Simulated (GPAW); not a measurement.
# Angle-resolved view of bilayer T-SnBr2, part 4 of 4

Wanted: the bands by layer, the work function or ionisation potential, and valence spectra of bilayer T-SnBr2. Spin–orbit coupling is left out of the bands unless a step names it.

GPAW 26.7.0; DFT, PBEsol, PAW datasets of GPAW, plane waves, scalar-relativistic.

So far, gap on the k-mesh (eV): step 2 (the crystal that the slab is cut from) 1.82.

## 4. Bands by layer (continued)

The DOS has structure finer than the step of the table below, so its rows give means over 0.5 eV, whole bins alone (the curve runs from -22.0 to 6.87 eV). Peaks (eV: height): -20.63: 92.2, -13.93: 22.8, -1.63: 20.1, -0.23: 12.4, 4.07: 11.9.

The DOS by E, zero at the valence-band maximum; means over each step:

| E (eV) | DOS (states/eV/cell) |
| --- | --- |
| -21.5 | 0 |
| -21.0 | 6.03 |
| -20.5 | 34.0 |
| -20.0 | 0.00244 |
| -19.5 | 0 |
| -19.0 | 0 |
| -18.5 | 0 |
| -18.0 | 0 |
| -17.5 | 0 |
| -17.0 | 0 |
| -16.5 | 0 |
| -16.0 | 0 |
| -15.5 | 0 |
| -15.0 | 0 |
| -14.5 | 1.55 |
| -14.0 | 13.8 |
| -13.5 | 0.650 |
| -13.0 | 0 |
| -12.5 | 0 |
| -12.0 | 0 |
| -11.5 | 0 |
| -11.0 | 0 |
| -10.5 | 0 |
| -10.0 | 0 |
| -9.5 | 0 |
| -9.0 | 0 |
| -8.5 | 0 |
| -8.0 | 0 |
| -7.5 | 0 |
| -7.0 | 5.6e-4 |
| -6.5 | 4.86 |
| -6.0 | 3.13 |
| -5.5 | 0.00678 |
| -5.0 | 0 |
| -4.5 | 0 |
| -4.0 | 0.564 |
| -3.5 | 5.12 |
| -3.0 | 6.34 |
| -2.5 | 8.04 |
| -2.0 | 10.2 |
| -1.5 | 9.70 |
| -1.0 | 0.123 |
| -0.5 | 4.14 |
| 0.0 | 3.75 |
| 0.5 | 0.00200 |
| 1.0 | 0 |
| 1.5 | 0.0154 |
| 2.0 | 0.214 |
| 2.5 | 1.77 |
| 3.0 | 3.22 |
| 3.5 | 6.37 |
| 4.0 | 7.86 |
| 4.5 | 4.51 |
| 5.0 | 0.0418 |
| 5.5 | 0.125 |
| 6.0 | 2.98 |
| 6.5 | 4.99 |

Electrostatic potential energy averaged over the atom's compensation charge by atom:

| atom | electrostatic potential energy averaged over the atom's compensation charge (eV) |
| --- | --- |
| Br1 | -117 |
| Sn2 | -106 |
| Br3 | -117 |
| Br4 | -117 |
| Sn5 | -106 |
| Br6 | -117 |

States with weight above 0.08 nearest the zero at K of the zone, within the window kept, -6.4 to 6.3 eV (levels that the program groups as degenerate share a row):

| E (eV) | weight, total | weight, top | weight, middle |
| --- | --- | --- | --- |
| -3.48 | 2.00 | 0.60 | 0.80 |
| -3.34 | 2.00 | 0.69 | 0.63 |
| -3.06 | 1.00 | 0.27 | 0.47 |
| -2.94 | 1.00 | 0.28 | 0.44 |
| -1.90 | 2.00 | 0.61 | 0.78 |
| -1.64 | 2.00 | 0.55 | 0.91 |
| -0.17 | 1.00 | 0.32 | 0.36 |
| 0.00 | 1.00 | 0.31 | 0.37 |
| 3.78 | 2.00 | 0.76 | 0.48 |
| 4.07 | 2.00 | 0.77 | 0.47 |

States with weight above 0.08 nearest the zero at Γ of the zone, within the window kept, -6.4 to 6.3 eV (levels that the program groups as degenerate share a row):

| E (eV) | weight, total | weight, top | weight, middle |
| --- | --- | --- | --- |
| -1.99 | 1.00 | 0.24 | 0.52 |
| -1.87 | 2.00 | 0.45 | 1.10 |
| -1.84 | 2.00 | 0.70 | 0.60 |
| -1.74 | 2.00 | 0.66 | 0.69 |
| -1.69 | 2.00 | 0.41 | 1.19 |
| -1.58 | 1.00 | 0.36 | 0.29 |
| -0.86 | 1.00 | 0.37 | 0.26 |
| -0.43 | 1.00 | 0.29 | 0.42 |
| 1.86 | 1.00 | 0.32 | 0.37 |
| 1.98 | 1.00 | 0.31 | 0.38 |

States with weight above 0.08 nearest the zero at M of the zone, within the window kept, -6.4 to 6.3 eV (levels that the program groups as degenerate share a row):

| E (eV) | weight, total | weight, top | weight, middle |
| --- | --- | --- | --- |
| -2.76 | 1.00 | 0.29 | 0.43 |
| -2.69 | 1.00 | 0.32 | 0.36 |
| -2.65 | 1.00 | 0.28 | 0.45 |
| -2.43 | 1.00 | 0.34 | 0.32 |
| -1.75 | 1.00 | 0.28 | 0.45 |
| -1.74 | 1.00 | 0.29 | 0.42 |
| -1.69 | 1.00 | 0.32 | 0.37 |
| -1.66 | 1.00 | 0.25 | 0.51 |
| -0.58 | 1.00 | 0.32 | 0.36 |
| -0.50 | 1.00 | 0.32 | 0.36 |

The largest force component on a free atom is 0.006 eV/Å, so the atoms are at rest for these settings too.

## 5. Maps in the surface zone

Analysers record intensity over the zone at fixed energy, so the same weights are taken on a square grid of wave vectors.

run.py reads:

```python
import json
import numpy as np
from ase import Atoms
from ase.parallel import paropen
from gpaw import GPAW, PW, FermiDirac, Mixer, MixerDif, setup_paths

setup_paths.insert(0, '.')
atoms = Atoms(['Br', 'Sn', 'Br', 'Br', 'Sn', 'Br'],
              cell=[[4.32981, 0.0, 0.0], [-2.164905, 3.749725, 0.0], [0.0, 0.0, 24.905507]],
              scaled_positions=[[0.333333, 0.666667, 0.69721], [-0.0, 0.0, 0.631755], [0.666667, 0.333333, 0.566118], [0.333333, 0.666667, 0.433882], [0.0, -0.0, 0.368245], [0.666667, 0.333333, 0.30279]],
              pbc=(True, True, True))
params = dict(mode=PW(420),
              xc='PBEsol',
              kpts={'size': (6, 6, 1), 'gamma': True},
              occupations=FermiDirac(0.02),
              nbands=-13,
              maxiter=200,
              txt='gs.txt',
              mixer=Mixer(0.05, 8, 80))
atoms.calc = calc = GPAW(**params)
atoms.get_potential_energy()
ef = calc.get_fermi_level()
nk, ns = len(calc.get_ibz_k_points()), calc.get_number_of_spins()
out = dict(free=atoms.get_potential_energy(force_consistent=True), ef=ef, nel=calc.get_number_of_electrons(), cell=atoms.cell[:], frac=atoms.get_scaled_positions(wrap=False),
           eig=[[calc.get_eigenvalues(k, s) for k in range(nk)] for s in range(ns)], forces=atoms.get_forces(apply_constraint=False))
out['v'] = calc.get_electrostatic_potential().mean(axis=(0, 1))
kpts = [[0.284014, -0.262069, 0.0], [0.373512, -0.306818, 0.0], [0.46301, -0.351567, 0.0], [-0.447491, -0.396316, 0.0], ..., [0.0, 0.0, 0.0]]  # list cut here
bands = calc.fixed_density(kpts=kpts, symmetry='off', txt='bands.txt', convergence={'bands': -3})
out['band_e'] = [[bands.get_eigenvalues(k, s) for k in range(len(kpts))] for s in range(ns)]
bands.write('bands.gpw', mode='all')
with paropen('out.json', 'w') as f:
    json.dump(out, f, default=lambda a: a.tolist())
```

Run with:

```bash
gpaw-setup -f PBEsol Br > setup.log
gpaw-setup -f PBEsol Sn > setup.log
OMP_NUM_THREADS=1 mpirun -n 4 gpaw python run.py > run.log
```

Numbers of over 12 decimals in the logs are rounded to 6 here.

Output:

```text
__  _  _
 | _ |_)|_||  |
 |__||  | ||/\| - 26.7.0

units:  Angstrom and eV
cores:  4
OpenMP: True

Versions:

Paths:

Git-hashes:

OMP_NUM_THREADS: 1

Environment variables:
  GPAW_CPUPY:          False
  GPAW_DEBUG:          False
  GPAW_MPI_BACKEND:    cgpaw
  GPAW_MPI_OPTIONS:    None
  GPAW_NO_C_EXTENSION: False
  GPAW_NO_GPU_MPI:     False
  GPAW_TRACE:          False
  GPAW_USE_GPUS:       False

Input parameters:
  mode=PW(ecut=420.0),
  kpts=MonkhorstPack(size=(6, 6, 1), gamma=True),
  maxiter=200,
  mixer=Pulay(name='pulay', nmaxold=8, beta=0.05, weight=80, sigma=0.015, g_ss=None),
  nbands=-13,
  occupations=Occupations(name='fermi-dirac', width=0.02, fixmagmom=False),
  xc=XC(name='PBEsol')

Diagonalizing LCAO Hamiltonian
Converting LCAO to pw mode

         Br

       Sn
             Br

         Br

       Sn

             Br

Atoms  # Å, Bohr magnetons
|   | symbol |         x |        y |         z |    initial magnetic moments |
|---|--------|-----------|----------|-----------|-----------------------------|
| 0 |     Br | -0.000002 | 2.499818 | 17.364369 | ( 0.0000,  0.0000,  0.0000) |
| 1 |     Sn |  0.000000 | 0.000000 | 15.734179 | ( 0.0000,  0.0000,  0.0000) |
| 2 |     Br |  2.164907 | 1.249907 | 14.099456 | ( 0.0000,  0.0000,  0.0000) |
| 3 |     Br | -0.000002 | 2.499818 | 10.806051 | ( 0.0000,  0.0000,  0.0000) |
| 4 |     Sn |  0.000000 | 0.000000 |  9.171328 | ( 0.0000,  0.0000,  0.0000) |
| 5 |     Br |  2.164907 | 1.249907 |  7.541138 | ( 0.0000,  0.0000,  0.0000) |

Unit cell  # Å
| periodic |         x |        y |         z |   lengths |     angles |
|----------|-----------|----------|-----------|-----------|------------|
|      yes |  4.329810 | 0.000000 |  0.000000 |  4.329810 |  90.000000 |
|      yes | -2.164905 | 3.749725 |  0.000000 |  4.329810 |  90.000000 |
|      yes |  0.000000 | 0.000000 | 24.905507 | 24.905507 | 120.000003 |

Number of symmetries: 2
Symmetry operations  # r_c * U_cc + t_c -> r_c
|   | kind |            matrix            |
|---|------|------------------------------|
| 0 |  E   |  1, 0, 0,  0, 1, 0,  0, 0, 1 |
| 1 |  i   | -1, 0, 0,  0,-1, 0,  0, 0,-1 |

BZ-sampling:
  Number of BZ points: 36
  Number of IBZ points: 20

  Monkhorst-Pack size: [6, 6, 1]
  Monkhorst-Pack shift: [0.083333, 0.083333, 0.0]

K-points  # in reciprocal-cell coordinates
|     |                                coordinates |     weight |
|-----|--------------------------------------------|------------|
|   0 | (  0.00000000,   0.00000000,   0.00000000) | 0.02777778 |
|   1 | (  0.00000000,   0.16666667,   0.00000000) | 0.05555556 |
|   2 | (  0.00000000,   0.33333333,   0.00000000) | 0.05555556 |
|   3 | (  0.00000000,   0.50000000,   0.00000000) | 0.02777778 |
|   4 | (  0.16666667,  -0.33333333,   0.00000000) | 0.05555556 |
|   5 | (  0.16666667,  -0.16666667,   0.00000000) | 0.05555556 |
|   6 | (  0.16666667,   0.00000000,   0.00000000) | 0.05555556 |
|   7 | (  0.16666667,   0.16666667,   0.00000000) | 0.05555556 |
|   8 | (  0.16666667,   0.33333333,   0.00000000) | 0.05555556 |
|   9 | (  0.16666667,   0.50000000,   0.00000000) | 0.05555556 |
| ... |                                            |            |
|  19 | (  0.50000000,   0.50000000,   0.00000000) | 0.02777778 |

Plane wave coefficients: 7937
Cutoff: 420.0 eV

Spin-components: 1 (collinear spins)
Bands:           41
Projectors:      32
Spin-degeneracy: 2
Datatype:        complex128

  Storage: CPU
  Wave functions: 104_133_440 bytes (26_033_360 per core)
  Projectors: 66_035_840 bytes (16_508_960 per core)

Parallelization:
  kpt:    4
  domain: 1
  band:   1

Density:
  Valence electrons: 56.0
  Components: 1
  Grid points: [ 21  21 120]
  Charge: 0.0  # |e|

Potential:
  Grid points: [ 21  21 120]

species:
  Br:
    name:    Bromine
    Z:       35.0
    valence: 7
    core:    28
    charge:  0.0  # [|e|]
    compensation charges:
      type: gauss
      rc: 0.35  # [Å]
      lmax: 2
    cutoffs:
      filter: 1.98  # [Å]
      core: 2.38  # [Å]
    projectors
    | kind |    occ | energy [eV] | rcut [Å] |
    |------|--------|-------------|----------|
    |   4s |  2.000 |     -20.120 |    1.111 |
    |   4p |  5.000 |      -7.856 |    1.111 |
    |    s |        |       7.091 |    1.111 |
    |    p |        |      19.355 |    1.111 |
    |    d |        |       0.000 |    1.111 |

    Using partial waves for Br as LCAO basis

  Sn:
    name:    Tin
    Z:       50.0
    valence: 14
    core:    36
    charge:  0.0  # [|e|]
    compensation charges:
      type: gauss
      rc: 0.38  # [Å]
      lmax: 2
    cutoffs:
      filter: 2.23  # [Å]
      core: 2.35  # [Å]
    projectors
    | kind |    occ | energy [eV] | rcut [Å] |
    |------|--------|-------------|----------|
    |   5s |  2.000 |     -10.584 |    1.201 |
    |   5p |  2.000 |      -3.711 |    1.270 |
    |   4d | 10.000 |     -25.798 |    1.185 |
    |    s |        |      16.628 |    1.201 |
    |    p |        |      23.501 |    1.270 |
    |    d |        |       1.413 |    1.185 |

    Using partial waves for Sn as LCAO basis

Reference energy: -619293.232946  # eV

eigensolver:
  PPCG
  Converge bands: occupied
  niter=2

density mixing:
  Pulay-Mixer
  Linear mixing parameters: 0.05
  Old densities: 8
  Fourier metric: weight=80, sigma=0.015

occupation numbers:
  Fermi-Dirac:
    width: 0.0200  # eV

poisson solver:
  ecut: 3360.0  # eV

xc functional:
  name: PBEsol with 2 nearest neighbor stencil

Initialization done in: 1.690 s

convergence criteria:
- Maximum [total energy] change in last 3 cyles: 0.0005 eV / valence electron
- Maximum integral of absolute [dens]ity change: 0.0001 electrons / valence electron
- Maximum integral of absolute [eigenst]ate change: 4e-08 eV^2 / valence electron
maximum number of iterations: 200

SCF iterations
|iter     |     time |      energy | eigst |  dens |
|---------|----------|-------------|-------|-------|
|iter:   1|       0s |  -20.863318 | -0.12 |       |
|iter:   2|       3s |  -20.781508 | -1.84 | -1.33 |
|iter:   3|       6s |  -20.448386 | -2.19 | -1.39 |
|iter:   4|       9s |  -20.441849 | -2.30 | -1.65 |
|iter:   5|      13s |  -20.425756c| -2.67 | -1.77 |
|iter:   6|      16s |  -20.419043c| -4.41 | -2.04 |
|iter:   7|      19s |  -20.406458c| -3.74 | -2.10 |
|iter:   8|      23s |  -20.403097c| -4.09 | -2.53 |
|iter:   9|      26s |  -20.403784c| -4.44 | -2.88 |
|iter:  10|      29s |  -20.403029c| -4.53 | -2.82 |
|iter:  11|      33s |  -20.403015c| -6.18 | -3.38 |
|iter:  12|      36s |  -20.403017c| -7.42c| -4.05c|

Converged in 12 steps
SCF loop duration: 39.214 s (3.268 s/step)
Energy contributions relative to reference atoms: (reference = -619293.232946)

Energy contributions:
  Kinetic:          30.787366
  Coulomb:         -33.009930
  Zero:             -0.039342
  External:          0.000000
  Xc:              -18.141110
  Entropy:          -0.000000
  Spinorbit:         0.000000
  ----------------------------
  Free energy:     -20.403017
  Extrapolated:    -20.403017

dipole moment: (-14.756496, -25.558997, -0.000046)  # |e|*Ang

Fermi level: -0.904
Eigenvalues  # (at kpt = [0.000, 0.000, 0.000])
| band index |      eig [eV] | occ [0-2] |
|------------|---------------|-----------|
|          0 |       -22.822 |     2.000 |
|        ... |               |           |
|         20 |        -4.010 |     2.000 |
|         21 |        -3.908 |     2.000 |
|         22 |        -3.908 |     2.000 |
|         23 |        -3.861 |     2.000 |
|         24 |        -3.861 |     2.000 |
|         25 |        -3.750 |     2.000 |
|         26 |        -3.032 |     2.000 |
|         27 |        -2.598 |     2.000 |
|         28 |        -0.307 |     0.000 |
|         29 |        -0.195 |     0.000 |
|         30 |         1.281 |     0.000 |
|         31 |         1.281 |     0.000 |
|         32 |         1.339 |     0.000 |
|         33 |         1.339 |     0.000 |
|         34 |         3.629 |     0.000 |
|         35 |         3.759 |     0.000 |
|        ... |               |           |
|         40 |         6.004 |     0.000 |

Gap: 1.864 eV
Transition (v -> c):
  (s=0, k=14, n=27, [0.33, 0.33, 0.00]) -> (s=0, k=0, n=28, [0.00, 0.00, 0.00])
Direct/indirect transitions are different
Direct gap: 2.291 eV
Transition at: (s=0, k=0, n=27, [0.00, 0.00, 0.00])

Forces  # eV/Ang
|        x |        y |        z |
|----------|----------|----------|
|  0.00015 |  0.00037 | -0.00196 |  # Br   0
|  0.00019 | -0.00017 | -0.00586 |  # Sn   1
|  0.00023 | -0.00050 |  0.00248 |  # Br   2
| -0.00023 |  0.00050 | -0.00248 |  # Br   3
| -0.00019 |  0.00017 |  0.00586 |  # Sn   4
| -0.00015 | -0.00037 |  0.00196 |  # Br   5

Force computation time: 0.366  # s
```

Run time: 4.4 min. Hardware: 4 MPI ranks of Arm Neoverse V1, shared host.

A(k, E = -0.30 eV), top over kx and ky. Zero: valence-band maximum; centre [0, 0, 0]; axes [1, 0, 0], [0, 1, 0].

Values in eV⁻¹, 12 rows by 16 columns, each cell a mean:
```
0.89 0.89 0.91 0.86 0.69 0.69 0.86 0.78 0.78 0.86 0.69 0.69 0.86 0.91 0.89 0.89
0.83 0.78 0.72 0.62 0.56 0.69 0.85 0.63 0.63 0.85 0.69 0.56 0.62 0.72 0.78 0.83
0.90 0.89 0.89 0.87 0.74 0.70 0.85 0.81 0.81 0.85 0.70 0.74 0.87 0.89 0.89 0.90
0.92 0.76 0.56 0.68 0.90 0.81 0.80 0.90 0.90 0.80 0.81 0.90 0.68 0.56 0.76 0.92
0.77 0.92 0.79 0.75 0.87 0.90 0.91 0.94 0.94 0.91 0.90 0.87 0.75 0.79 0.92 0.77
0.58 0.63 0.76 0.84 0.85 0.91 0.87 0.63 0.63 0.87 0.91 0.85 0.84 0.76 0.63 0.58
0.58 0.63 0.76 0.84 0.85 0.91 0.87 0.63 0.63 0.87 0.91 0.85 0.84 0.76 0.63 0.58
0.77 0.92 0.79 0.75 0.87 0.90 0.91 0.94 0.94 0.91 0.90 0.87 0.75 0.79 0.92 0.77
0.92 0.76 0.56 0.68 0.90 0.81 0.80 0.90 0.90 0.80 0.81 0.90 0.68 0.56 0.76 0.92
0.90 0.89 0.89 0.87 0.74 0.70 0.85 0.81 0.81 0.85 0.70 0.74 0.87 0.89 0.89 0.90
0.83 0.78 0.72 0.62 0.56 0.69 0.85 0.63 0.63 0.85 0.69 0.56 0.62 0.72 0.78 0.83
0.89 0.89 0.91 0.86 0.69 0.69 0.86 0.78 0.78 0.86 0.69 0.69 0.86 0.91 0.89 0.89
```
Columns: kx (Å⁻¹) from -1.04 to 1.04; rows upwards: ky (Å⁻¹) from -1.04 to 1.04.

A(k, E = -0.80 eV), top over kx and ky. Zero: valence-band maximum; centre [0, 0, 0]; axes [1, 0, 0], [0, 1, 0].

Values in eV⁻¹, 12 rows by 16 columns, each cell a mean:
```
0.195 0.207 0.187 0.158 0.137 0.140 0.187 0.288 0.288 0.187 0.140 0.137 0.158 0.187 0.207 0.195
0.156 0.153 0.144 0.131 0.125 0.137 0.205 0.340 0.340 0.205 0.137 0.125 0.131 0.144 0.153 0.156
0.204 0.230 0.218 0.177 0.145 0.141 0.182 0.266 0.266 0.182 0.141 0.145 0.177 0.218 0.230 0.204
0.204 0.300 0.384 0.317 0.217 0.159 0.161 0.197 0.197 0.161 0.159 0.217 0.317 0.384 0.300 0.204
0.152 0.200 0.276 0.294 0.249 0.195 0.184 0.215 0.215 0.184 0.195 0.249 0.294 0.276 0.200 0.152
0.127 0.131 0.146 0.160 0.168 0.191 0.293 0.493 0.493 0.293 0.191 0.168 0.160 0.146 0.131 0.127
0.127 0.131 0.146 0.160 0.168 0.191 0.293 0.493 0.493 0.293 0.191 0.168 0.160 0.146 0.131 0.127
0.152 0.200 0.276 0.294 0.249 0.195 0.184 0.215 0.215 0.184 0.195 0.249 0.294 0.276 0.200 0.152
0.204 0.300 0.384 0.317 0.217 0.159 0.161 0.197 0.197 0.161 0.159 0.217 0.317 0.384 0.300 0.204
0.204 0.230 0.218 0.177 0.145 0.141 0.182 0.266 0.266 0.182 0.141 0.145 0.177 0.218 0.230 0.204
0.156 0.153 0.144 0.131 0.125 0.137 0.205 0.340 0.340 0.205 0.137 0.125 0.131 0.144 0.153 0.156
0.195 0.207 0.187 0.158 0.137 0.140 0.187 0.288 0.288 0.187 0.140 0.137 0.158 0.187 0.207 0.195
```
Columns: kx (Å⁻¹) from -1.04 to 1.04; rows upwards: ky (Å⁻¹) from -1.04 to 1.04.

Levels are drawn here with a half width of 0.2 eV, so heights of A(k,E) don't compare between steps with other widths.

In the map at -0.30 eV the intensity peaks 1.23 Å⁻¹ from the map's centre (the map runs past the first zone), and 100 % of the points pass 30 % of that peak; the grid step of 0.13 Å⁻¹ is coarse against sharp contours.

## 6. Summary of results

| Property | Result |
| --- | --- |
| ionisation potential | 6.28 eV |
| electron affinity (Kohn–Sham) | 4.41 eV |

**Reading.** The valence top of bilayer T-SnBr2 lies 6.28 eV below the vacuum and the lowest empty level 4.41 eV. The gap on the path is indirect, from K to Γ. The structure comes from a computed Materials Project entry, not from a measurement. The in-plane lattice is the parent's, not this functional's own, and band edges are sensitive to such strain. Spin–orbit coupling is left out, which matters for the heavy atoms here. The affinity uses the Kohn–Sham gap, which is too small, so the true affinity is lower and the true ionisation potential usually higher.

[Logs are printed without paths, hosts, clocks, repeated set-up lines and the standing remarks that a program may print on its own settings, such as how far it seeks lower states.]

[Hosts, paths, dates, database ids (printed as entryN), source tags and the programs' standing remarks are cut or masked in the printed files.]

[Maps of the electrostatic potential energy from the unnamed code leave out the sawtooth potential of an applied field or a dipole correction, so their vacuum need not be flat; work functions include it.]
